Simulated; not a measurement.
**Magnetic state of EuSi2Pd2 from several starts**

Wanted: the moments of EuSi2Pd2 and the energy of each order that was tried.

Method: LDA with U = 6 eV on Eu f; plane-wave spin-polarised DFT, collinear, default PAW files, self-consistent single point.

In doubt: couplings from runs with rigid moments are approximate, which bears on exchange couplings and what follows from them.

**1. Starting point**

It takes space group I4/mmm (No. 139, tetragonal). The conventional cell has a = 4.237 Å, b = 4.237 Å, c = 9.953 Å, α = 90.00°, β = 90.00°, γ = 90.00°. Nearest to Eu lie 10 Si at 3.23 to 3.77 Å and 8 Pd at 3.27 Å. Nearest to Si lie 1 Si at 2.42 Å and 4 Pd at 2.47 Å and 5 Eu at 3.23 to 3.77 Å. Nearest to Pd lie 4 Si at 2.47 Å and 4 Pd at 3.00 Å and 4 Eu at 3.27 Å. Farther neighbours are not listed.

As a file:

```cif
data_structure
_symmetry_space_group_name_H-M 'P 1'
_symmetry_Int_Tables_number 1
_cell_length_a 5.8086
_cell_length_b 5.8086
_cell_length_c 5.8086
_cell_angle_alpha 137.222
_cell_angle_beta 137.222
_cell_angle_gamma 62.097
_cell_volume 89.33
loop_
_atom_site_label
_atom_site_type_symbol
_atom_site_fract_x
_atom_site_fract_y
_atom_site_fract_z
_atom_site_occupancy
Eu1 Eu 0.00000 0.00000 0.00000 1
Si2 Si 0.62155 0.62155 0.00000 1
Si3 Si 0.37845 0.37845 0.00000 1
Pd4 Pd 0.25000 0.75000 0.50000 1
Pd5 Pd 0.75000 0.25000 0.50000 1
```

**2. Run 1 (ferro +)**

A self-consistent run from these starting moments shows which magnetic state they lead to.

All moments start parallel, the simplest order.

Input file input.yaml:

```yaml
crystal:
  lattice:
    - [-2.1183862774, 2.1183862774, 4.9763781009]
    - [2.1183862774, -2.1183862774, 4.9763781009]
    - [2.1183862774, 2.1183862774, -4.9763781009]
  atoms:
    - { symbol: Eu, position: [0.0, 0.0, 0.0], spin: 7.0 }
    - { symbol: Si, position: [0.62154716, 0.62154716, 0.0] }
    - { symbol: Si, position: [0.37845284, 0.37845284, 0.0] }
    - { symbol: Pd, position: [0.25, 0.75, 0.5] }
    - { symbol: Pd, position: [0.75, 0.25, 0.5] }
magnetization:
  spin_polarized: true
kpoints:
  mp_grid: { grid: [12, 12, 12] }
hamiltonian:
  xc: lda
  hubbard:
    sites: [{ species: Eu, l: f, u_eff: 6.0 }]
    projectors: ortho-atomic
scf:
  occupations: { method: fermi_dirac, width: 0.1 }
  lower_state_search: "off"
checkpoint:
  write: ground.run
  compress: false
  write_wavefunctions: false
  write_every: 100000
```

Started as:

```
$ dft run input.yaml --threads 4 --pin off --max-ram 8192MiB --backend cpu --events-out ev --progress --plain --runs-dir out
```

Numbers of over 12 decimals in the logs are rounded to 6 here.

What it wrote:

```text
Engine: dft, x86_64-unknown-linux-gnu
Pseudopotentials: kind: paw
Pseudopotential: Eu, paw, valence charge 17, recommended cutoff 420 eV (normal), Eu.paw
Pseudopotential: Si, paw, valence charge 4, recommended cutoff 420 eV (normal), Si.paw
Pseudopotential: Pd, paw, valence charge 18, recommended cutoff 420 eV (normal), Pd.paw
Functional definition: SPW92
  exchange = slater_x
  correlation = pw_c
Crystal: 5 atoms, lattice volume = 89.327 Å³
Basis set: ecut = 420 eV, 1729 PW (Γ)
Bands: 41, of which v1, the nominal top of the filled ones, is band 31 counted from 1 (30 counted from 0)
Symmetry: 16 space group operations
Space group: I4/mmm (ITA 139), of the structure as read, at distance tolerance 4.5e-5 Å
Magnetic group: BNS 139.531 (UNI 1191), of the structure as read, at distance tolerance 4.5e-5 Å
k-points: 163 of 1728
Non-local potential: Eu, projectors of the file, l = 0: 3, l = 1: 2, l = 2: 2, l = 3: 3
Non-local potential: Si, projectors of the file, l = 0: 2, l = 1: 2, l = 2: 2
Non-local potential: Pd, projectors of the file, l = 0: 2, l = 1: 2, l = 2: 2, l = 3: 1
PAW form: soft (Blöchl's): semilocal exchange-correlation on the pseudo side does not see the compensation charge
PAW frozen core: Eu, regenerated for the run's functional, and the local potential with it (the file was generated under x = pbe(κ = 0.804, μ = 0.219515), c = pbe(β = 0.066725))
PAW frozen core: Si, regenerated for the run's functional, and the local potential with it (the file was generated under x = pbe(κ = 0.804, μ = 0.219515), c = pbe(β = 0.066725))
PAW frozen core: Pd, regenerated for the run's functional, and the local potential with it (the file was generated under x = pbe(κ = 0.804, μ = 0.219515), c = pbe(β = 0.066725))
PAW one-centre angular grid: Eu, 590 points (default); XC on 64 Gauss nodes
PAW one-centre angular grid: Si, 110 points (default); XC on 64 Gauss nodes
PAW one-centre angular grid: Pd, 590 points (default); XC on 64 Gauss nodes
Initial density: superposition of atomic densities (chi_scale 0.1, normalization cell)
Starting moments: Σ|m| = 7 μB on 1 of 5 sites
Initial wavefunctions: pseudopotential atomic-orbital guess
Functional: x = slater, c = lda
SCF iter   1: F=—  HF=-23485.718972 eV  |F-HF|=—  |Δ(HF+E_count)|=         —  Δρ=2.49e-1 (↑2.49e-1 ↓1.98e-1)  dr2=8.91e1  dr2_m=2.98e1  M=7.449 μB ∫|m|=7.736 μB  β_m=1.00  ethr=3.10e-3  ⟨swp⟩=6.2  Hψ=52538  notcnv=0
preconditioner: auto → Kerker (q_TF=auto, 2.560 Å⁻¹)  [metal: Δε(μ)=0.001 eV  Ē_g=9.067 eV  σ=0.100 eV  W_gap=0.00  n_scr=32 (ndim 8)  ℏωp=25.8 eV  f_vac=0.000  D(μ)=2.19/eV (n_scr^D=14)]
spin=Collinear: Kerker preconditioning applied to the charge; magnetization (m = ρ↑ − ρ↓) channel mixes plain (no charge-response kernel on spin).
SCF iter   2: F=—  HF=-23468.660663 eV  |F-HF|=—  |Δ(HF+E_count)|=    1.71e1  Δρ=4.47e-2 (↑4.47e-2 ↓2.97e-2)  dr2=4.79e0  dr2_m=5.56e-1  M=7.223 μB ∫|m|=7.298 μB  β_m=1.00  ethr=3.10e-3  ⟨swp⟩=4.1  Hψ=39030  notcnv=0  defer=5
SCF iter   3: F=—  HF=-23471.060367 eV  |F-HF|=—  |Δ(HF+E_count)|=    2.40e0  Δρ=1.99e-2 (↑1.99e-2 ↓1.45e-2)  dr2=9.01e-1  dr2_m=2.86e-2  M=7.202 μB ∫|m|=7.237 μB  β_m=1.00  ethr=3.10e-3  ⟨swp⟩=3.7  Hψ=24857  notcnv=0  defer=973
SCF iter   4: F=—  HF=-23472.917624 eV  |F-HF|=—  |Δ(HF+E_count)|=    1.86e0  Δρ=1.90e-2 (↑1.90e-2 ↓5.89e-3)  dr2=3.57e-1  dr2_m=6.99e-2  M=7.082 μB ∫|m|=7.113 μB  β_m=0.30  ethr=1.48e-3  ⟨swp⟩=4.2  Hψ=28827  notcnv=0  defer=1016
Mixer restart at iter 4: flushing history
spin-set hold released at iteration 4 (site moments contracting): the magnetisation degrees of freedom join the quasi-Newton model from the next iteration; the mixer history was flushed
SCF iter   5: F=—  HF=-23474.967340 eV  |F-HF|=—  |Δ(HF+E_count)|=    2.05e0  Δρ=4.79e-3 (↑4.61e-3 ↓4.79e-3)  dr2=3.33e-2  dr2_m=7.09e-3  M=7.149 μB ∫|m|=7.175 μB  β_m=0.65  ethr=5.85e-4  ⟨swp⟩=2.3  Hψ=23248  notcnv=0  defer=942
SCF iter   6: F=—  HF=-23476.262831 eV  |F-HF|=—  |Δ(HF+E_count)|=    1.30e0  Δρ=4.81e-2 (↑4.81e-2 ↓5.12e-3)  dr2=1.96e0  dr2_m=4.96e-1  M=6.809 μB ∫|m|=6.846 μB  β_m=0.65  ethr=5.45e-5  ⟨swp⟩=3.6  Hψ=31024  notcnv=0  defer=942
SCF iter   7: F=—  HF=-23476.066858 eV  |F-HF|=—  |Δ(HF+E_count)|=   1.96e-1  Δρ=3.29e-3 (↑3.29e-3 ↓7.03e-4)  dr2=1.12e-2  dr2_m=2.61e-3  M=7.147 μB ∫|m|=7.169 μB  β_m=0.63  ethr=5.45e-5  ⟨swp⟩=3.1  Hψ=27370  notcnv=0  defer=935
SCF iter   8: F=—  HF=-23476.066421 eV  |F-HF|=—  |Δ(HF+E_count)|=   4.36e-4  Δρ=1.92e-3 (↑1.92e-3 ↓3.76e-4)  dr2=4.62e-3  dr2_m=8.21e-4  M=7.145 μB ∫|m|=7.167 μB  β_m=0.79  ethr=1.83e-5  ⟨swp⟩=1.8  Hψ=17015  notcnv=0  defer=934
SCF iter   9: F=—  HF=-23476.066057 eV  |F-HF|=—  |Δ(HF+E_count)|=   3.65e-4  Δρ=1.04e-3 (↑1.04e-3 ↓1.51e-4)  dr2=1.45e-3  dr2_m=2.12e-4  M=7.145 μB ∫|m|=7.167 μB  β_m=0.68  ethr=7.57e-6  ⟨swp⟩=1.1  Hψ=12646  notcnv=0  defer=934
SCF iter  10: F=—  HF=-23476.065791 eV  |F-HF|=—  |Δ(HF+E_count)|=   2.66e-4  Δρ=3.39e-4 (↑3.39e-4 ↓1.19e-4)  dr2=2.98e-4  dr2_m=1.77e-5  M=7.143 μB ∫|m|=7.165 μB  β_m=0.67  ethr=2.37e-6  ⟨swp⟩=1.9  Hψ=14949  notcnv=0  defer=934
SCF iter  11: F=—  HF=-23476.065728 eV  |F-HF|=—  |Δ(HF+E_count)|=   6.25e-5  Δρ=4.82e-5 (↑4.82e-5 ↓3.88e-5)  dr2=5.17e-6  dr2_m=3.84e-7  M=7.142 μB ∫|m|=7.164 μB  β_m=0.84  ethr=4.89e-7  ⟨swp⟩=2.0  Hψ=19772  notcnv=0  defer=934
SCF iter  12: F=—  HF=-23476.065727 eV  |F-HF|=—  |Δ(HF+E_count)|=   8.63e-7  Δρ=9.28e-5 (↑9.28e-5 ↓1.16e-5)  dr2=8.35e-6  dr2_m=1.72e-6  M=7.141 μB ∫|m|=7.163 μB  β_m=0.84  ethr=8.48e-9  ⟨swp⟩=2.1  Hψ=21488  notcnv=0  defer=934
SCF iter  13: F=—  HF=-23476.065726 eV  |F-HF|=—  |Δ(HF+E_count)|=   1.47e-6  Δρ=1.45e-5 (↑1.45e-5 ↓2.92e-6)  dr2=2.22e-7  dr2_m=4.47e-8  M=7.141 μB ∫|m|=7.164 μB  β_m=0.92  ethr=8.48e-9  ⟨swp⟩=2.0  Hψ=18304  notcnv=0  defer=934
SCF iter  14: F=-23476.065726 eV  HF=-23476.065726 eV  |F-HF|=1.79e-9  |Δ(HF+E_count)|=   4.09e-8  Δρ=1.40e-6 (↑1.40e-6 ↓6.19e-7)  dr2=2.48e-9  dr2_m=3.66e-10  M=7.141 μB ∫|m|=7.164 μB  ethr=1.64e-10  ⟨swp⟩=11.5  Hψ=54078  notcnv=0
SCF 1 converged in 14 iterations: F = -23476.065726 eV  dr2 = 2.48e-9
  greatest PAW one-centre occupation: 1.000 electrons in one spin orbital (limit 2), on the Eu atom at site 0 (counted from 0), in its partial waves of l = 0
SCF converged after 14 iterations
Magnetization: 7.1413 μB (34.0707 up, 26.9293 down)
Absolute magnetization: 7.1649 μB (∫|ρ↑−ρ↓|, with the PAW one-centre terms)
Spin contamination: 0.1088 ħ² per cell (⟨S²⟩ above its minimum at these occupations)
Per-site moments (μB) at R_I (Å): [(6.879616, 1.332737), (0.00260232, 0.998027), (0.00260232, 0.998027), (0.015813, 1.020637), (0.015813, 1.020637)]
Free energy (F): -23476.065726 eV
Harris-Foulkes:  -23476.065726 eV  (|F-HF|=1.79e-9)
Internal energy: -23475.963350 eV  (E = F + TS)
E sigma→0 (E₀):  -23476.014538 eV
Entropy (-TS):   -0.102375 eV (-20.475 meV/atom)
Fermi energy:    13.898489 eV
--- Per-component energies (eV) ---
  E_band       = -407.559202
  E_kinetic    = 1465.059909
  E_local      = -7035.192977  (includes V_loc(G=0)·N_el)
  E_nonlocal   = 978.781259
  E_hartree    = 2913.269440
  E_xc         = -624.237421
  E_vxc        = -724.148026  (∫ρ·V_xc dr)
  E_hubbard    = 0.311195  (on-site DFT+U / exact-exchange correction)
  E_vhub       = -20.131240  (the Hubbard potential's part of the band-sum identity)
  E_paw        = -14407.751173  (= ΣΔE_a)
  E_vpaw       = -898.471631  (= ΣTr[D̂ρ^β])
  E_aug_tail   = 0.000413  (compensation charges beyond the density's cutoff)
  E_ewald      = -6768.869014
  E_core_change = 2.665017  (= ΣΔE_core)
  E_smearing   = -0.102375  (= −TS)
  E_closure    = -0.000000  (closes the sum)
  Σ components = -23476.065726   (vs F -23476.065726, Δ=0.00e0)
Occupation matrices written to <dir>
```

It took 18 s on 4 threads of Intel Xeon Platinum 8488C (Sapphire Rapids), shared host; peak memory 1.2 GiB; 65 s of CPU time.

Site moment by atom:

| atom | site moment (μB) |
| --- | --- |
| Eu1 | 6.88 |
| Si2 | 0.00 |
| Si3 | 0.00 |
| Pd4 | 0.02 |
| Pd5 | 0.02 |

The run ends ferromagnetic, with moments up to 6.88 μB.

**3. Run 2 (antiferro q=(0,0,1/2) +−)**

Wavevectors q are in fractions of the reciprocal vectors of the first cell as typed.

Opposed moments come next; the k mesh has the same density, so that energies compare.

The cell is doubled to 10 atoms to hold this order.

input.yaml, the sections that differ from step 2:

```yaml
crystal:
  lattice:
    - [-2.1183862774, 2.1183862774, 4.9763781009]
    - [2.1183862774, -2.1183862774, 4.9763781009]
    - [4.2367725548, 4.2367725548, -9.9527562018]
  atoms:
    - { symbol: Eu, position: [0.0, 0.0, 0.0], spin: 7.0 }
    - { symbol: Eu, position: [0.0, 0.0, 0.5], spin: -7.0 }
    - { symbol: Si, position: [0.62154716, 0.62154716, 0.0] }
    - { symbol: Si, position: [0.62154716, 0.62154716, 0.5] }
    - { symbol: Si, position: [0.37845284, 0.37845284, 0.0] }
    - { symbol: Si, position: [0.37845284, 0.37845284, 0.5] }
    - { symbol: Pd, position: [0.25, 0.75, 0.25] }
    - { symbol: Pd, position: [0.25, 0.75, 0.75] }
    - { symbol: Pd, position: [0.75, 0.25, 0.25] }
    - { symbol: Pd, position: [0.75, 0.25, 0.75] }
kpoints:
  mp_grid: { grid: [12, 12, 6] }
# magnetization, hamiltonian, scf, checkpoint: as in step 2
```

What it wrote:

```text
[...]
Crystal: 10 atoms, lattice volume = 178.654 Å³
Basis set: ecut = 420 eV, 3475 PW (Γ)
Bands: 82, of which v1, the nominal top of the filled ones, is band 61 counted from 1 (60 counted from 0)
Symmetry: 8 space group operations
[...]
k-points: 154 of 864
[...]
Starting moments: Σ|m| = 14 μB on 2 of 10 sites
Starting magnetic order: antiferromagnet; a translation exchanges its spin sublattices: spin-degenerate at every k-point
[...]
SCF iter   1: F=—  HF=-46971.603318 eV  |F-HF|=—  |Δ(HF+E_count)|=         —  Δρ=2.25e-1 (↑2.25e-1 ↓2.25e-1)  dr2=1.79e2  dr2_m=5.95e1  M=0.000 μB ∫|m|=15.526 μB  β_m=1.00  ethr=3.10e-3  ⟨swp⟩=6.0  Hψ=50448  notcnv=0  defer=18
[...]
SCF iter  16: F=-46952.137240 eV  HF=-46952.137240 eV  |F-HF|=1.12e-9  |Δ(HF+E_count)|=   4.01e-8  Δρ=5.65e-7 (↑5.65e-7 ↓5.65e-7)  dr2=7.80e-10  dr2_m=2.83e-10  M=0.000 μB ∫|m|=14.296 μB  ethr=8.20e-11  ⟨swp⟩=3.0  Hψ=30523  notcnv=0
SCF 1 converged in 16 iterations: F = -46952.137240 eV  dr2 = 7.80e-10
[...]
SCF converged after 16 iterations
Magnetization: 0.0000 μB (61.0000 up, 61.0000 down)
Absolute magnetization: 14.3040 μB (∫|ρ↑−ρ↓|, with the PAW one-centre terms)
[...]
Per-site moments (μB) at R_I (Å): [(6.877754, 1.332737), (-6.877754, 1.332737), (-0.00135256, 0.998027), (0.00135256, 0.998027), (-0.00135256, 0.998027), (0.00135256, 0.998027), (-1.7020434911018096e-16, 1.020637), (-1.0316326556310636e-16, 1.020637), (-1.4930855170877164e-16, 1.020637), (-7.798404084880309e-17, 1.020637)]
Free energy (F): -46952.137240 eV
[...]
Internal energy: -46951.933978 eV  (E = F + TS)
E sigma→0 (E₀):  -46952.035609 eV
Entropy (-TS):   -0.203261 eV (-20.326 meV/atom)
Fermi energy:    13.897381 eV
[...]
Occupation matrices written to <dir>
```

Run time: 38 s. Hardware: 4 threads; peak memory 3.3 GiB; 2.5 min of CPU time.

Site moment by atom:

| atom | site moment (μB) |
| --- | --- |
| Eu1 | 6.88 |
| Eu2 | -6.88 |
| Si3 | 0.00 |
| Si4 | 0.00 |
| Si5 | 0.00 |
| Si6 | 0.00 |
| Pd7 | 0.00 |
| Pd8 | 0.00 |
| Pd9 | 0.00 |
| Pd10 | 0.00 |

The run ends antiferromagnetic, with moments up to 6.88 μB, 0.579 meV an atom below the first run in free energy.

**4. Run 3 (antiferro q=(0,1/2,0) +−)**

The density is converged from the given moments; the state reached depends on that start.

This order needs a doubled cell of 10 atoms.

This run holds the same structure in another cell (b 5.809 → 11.617 Å, c 11.617 → 5.809 Å).

input.yaml, the sections that differ from step 3:

```yaml
crystal:
  lattice:
    - [-2.1183862774, 2.1183862774, 4.9763781009]
    - [4.2367725548, -4.2367725548, 9.9527562018]
    - [2.1183862774, 2.1183862774, -4.9763781009]
  atoms:
    - { symbol: Eu, position: [0.0, 0.0, 0.0], spin: 7.0 }
    - { symbol: Eu, position: [0.0, 0.5, 0.0], spin: -7.0 }
    - { symbol: Si, position: [0.62154716, 0.31077358, 0.0] }
    - { symbol: Si, position: [0.62154716, 0.81077358, 0.0] }
    - { symbol: Si, position: [0.37845284, 0.18922642, 0.0] }
    - { symbol: Si, position: [0.37845284, 0.68922642, 0.0] }
    - { symbol: Pd, position: [0.25, 0.375, 0.5] }
    - { symbol: Pd, position: [0.25, 0.875, 0.5] }
    - { symbol: Pd, position: [0.75, 0.125, 0.5] }
    - { symbol: Pd, position: [0.75, 0.625, 0.5] }
kpoints:
  mp_grid: { grid: [12, 6, 12] }
# magnetization, hamiltonian, scf, checkpoint: as in step 3
```

What it wrote:

```text
[...]
Crystal: 10 atoms, lattice volume = 178.654 Å³
Basis set: ecut = 420 eV, 3483 PW (Γ)
Bands: 82, of which v1, the nominal top of the filled ones, is band 61 counted from 1 (60 counted from 0)
Symmetry: 4 space group operations
[...]
k-points: 242 of 864
[...]
Starting moments: Σ|m| = 14 μB on 2 of 10 sites
[...]
Free energy (F): -46952.131253 eV
[...]
Internal energy: -46951.923803 eV  (E = F + TS)
E sigma→0 (E₀):  -46952.027528 eV
Entropy (-TS):   -0.207450 eV (-20.745 meV/atom)
Fermi energy:    13.895124 eV
[...]
Occupation matrices written to <dir>
[key lines of the parts left out:]
SCF converged after 16 iterations
Magnetization: 0.0000 μB (61.0000 up, 61.0000 down)
```

The job ended after 63 s (4 threads; peak memory 4.8 GiB).

Site moment by atom:

| atom | site moment (μB) |
| --- | --- |
| Eu1 | 6.87 |
| Eu2 | -6.87 |
| Si3 | 0.00 |
| Si4 | 0.00 |
| Si5 | 0.00 |
| Si6 | 0.00 |
| Pd7 | 0.00 |
| Pd8 | 0.00 |
| Pd9 | 0.00 |
| Pd10 | 0.00 |

The run ends antiferromagnetic, with moments up to 6.87 μB.

**5. Run 4 (antiferro q=(1/2,1/2,1/2) +−)**

This order needs a doubled cell of 10 atoms.

This run holds the same structure in another cell (a 5.809 → 11.617 Å, b 11.617 → 9.953 Å, c 5.809 → 4.237 Å, α 137.2 → 90.0°, β 137.2 → 68.6°, γ 62.1 → 31.0°).

input.yaml, the sections that differ from step 4:

```yaml
crystal:
  lattice:
    - [-4.2367725548, 4.2367725548, 9.9527562018]
    - [0.0, 0.0, 9.9527562018]
    - [0.0, 4.2367725548, 0.0]
  atoms:
    - { symbol: Eu, position: [0.0, 0.0, 0.0], spin: 7.0 }
    - { symbol: Eu, position: [0.5, 0.0, 0.0], spin: -7.0 }
    - { symbol: Si, position: [0.0, 0.62154716, 0.0] }
    - { symbol: Si, position: [0.5, 0.62154716, 0.0] }
    - { symbol: Si, position: [0.0, 0.37845284, 0.0] }
    - { symbol: Si, position: [0.5, 0.37845284, 0.0] }
    - { symbol: Pd, position: [0.5, 0.75, 0.5] }
    - { symbol: Pd, position: [0.0, 0.75, 0.5] }
    - { symbol: Pd, position: [0.0, 0.25, 0.5] }
    - { symbol: Pd, position: [0.5, 0.25, 0.5] }
kpoints:
  mp_grid: { grid: [6, 12, 12] }
# magnetization, hamiltonian, scf, checkpoint: as in step 4
```

What it wrote:

```text
[...]
Free energy (F): -46952.138057 eV
[...]
Internal energy: -46951.936038 eV  (E = F + TS)
E sigma→0 (E₀):  -46952.037047 eV
Entropy (-TS):   -0.202019 eV (-20.202 meV/atom)
Fermi energy:    13.897434 eV
[...]
Occupation matrices written to <dir>
[key lines of the parts left out:]
SCF converged after 16 iterations
Magnetization: 0.0000 μB (61.0000 up, 61.0000 down)
```

Elapsed: 29 s, on 4 threads; peak memory 2.3 GiB; 1.9 min of CPU time.

The run ends antiferromagnetic, with moments up to 6.88 μB, 0.661 meV an atom below the first run in free energy.

**6. Energies of the orders**

Lowest of the starts tried; no proof of the ground state. Ranking, by row:

| typed order | final state | order kept | energy over the lowest (meV an atom) | energy (meV a magnetic atom) | largest moment (μB) | net moment (μB a cell) | atoms |
| --- | --- | --- | --- | --- | --- | --- | --- |
| antiferro q=(1/2,1/2,1/2) +- | antiferromagnetic | yes | 0 | 0 | 6.878 | 0 | 10 |
| antiferro q=(0,0,1/2) +- | antiferromagnetic | yes | 0.082 | 0.409 | 6.878 | 0 | 10 |
| ferro + | ferromagnetic | yes | 0.661 | 3.303 | 6.88 | 7.141 | 5 |
| antiferro q=(0,1/2,0) +- | antiferromagnetic | yes | 0.68 | 3.402 | 6.873 | 0 | 10 |

**7. Do the couplings give these energies?**

Couplings from a run on the lowest state (rigid moments), the nearest shells, then any above a tenth of the largest J:

| pair | distance (Å) | mean J (meV) | range within the shell (meV) |
| --- | --- | --- | --- |
| Eu–Eu | 4.24 | -0.145 | 0 |
| Eu–Eu | 5.81 | -0.0542 | 0 |
| Eu–Eu | 5.99 | 0.0972 | 0 |
| Eu–Eu | 8.35 | -0.0553 | 0 |
| Eu–Eu | 8.47 | 0.0712 | 0 |
| Eu–Eu | 9.47 | -0.00543 | 0 |
| Eu–Eu | 9.95 | -0.0470 | 0 |
| Eu–Eu | 10.27 | -0.00324 | 0 |
| Eu–Eu | 11.62 | 0.0210 | 0 |

With E = −Σ J e·e over ordered pairs, summed pair by pair out to 11.89 Å, the orders cost (meV a magnetic atom):

| typed order | self-consistent | from the couplings |
| --- | --- | --- |
| antiferro q=(1/2,1/2,1/2) +- | 0.0 | 0.0 |
| antiferro q=(0,0,1/2) +- | 0.4 | 0.1 |
| ferro + | 3.3 | 2.6 |
| antiferro q=(0,1/2,0) +- | 3.4 | 1.3 |

**8. Results**

```
lowest state found                : antiferromagnetic (typed antiferro q=(1/2,1/2,1/2) +−)
largest site moment in that state : 6.88 μB
net moment a cell in that state   : 0 μB
next state                        : antiferromagnetic, 0.409 meV a magnetic atom higher
```

**Reading.** Of the runs that finished, the antiferromagnetic state from the start «antiferro q=(1/2,1/2,1/2) +−» lies lowest, with moments up to 6.88 μB, 0.41 meV a magnetic atom below the next, another antiferromagnetic state. The two lowest states lie so close that the mesh, the functional or spin–orbit coupling could swap them. The moments on Eu change by no more than 1 % between the orders, so they keep their size. The couplings rank the orders otherwise than the self-consistent runs; why was not tested. These are free energies at a smearing of 0.1 eV; extrapolated to zero width the step to the next state is 0.719 meV a magnetic atom.

**Limits.** Only free energies at a smearing of 0.1 eV are compared; with states at the Fermi level the differences shift at zero width. Only 4 distinct collinear end states were compared; further patterns, canted and longer-period orders are not in the ranking. The cell is a computed entry of a database, at its computed volume; whether it is the phase that this substance takes at low temperature was not checked, so the results belong to this structure alone. The program's own search for lower states was off in the run that this rests on. The 4f shell is half filled, so it carries no orbital moment to first order.

[Logs and program files are shortened in this print: banners, set-up blocks, solver, clock and traceback lines can be left out without a mark of their own.]

[Logs are printed without paths, hosts, clocks, repeated set-up lines and the standing remarks that a program may print on its own settings, such as how far it seeks lower states.]

[Hosts, paths, dates, database ids (printed as entryN), source tags and the programs' standing remarks are cut or masked in the printed files.]

[Where a cell is said to come from a database of computed structures, the database is the Materials Project.]
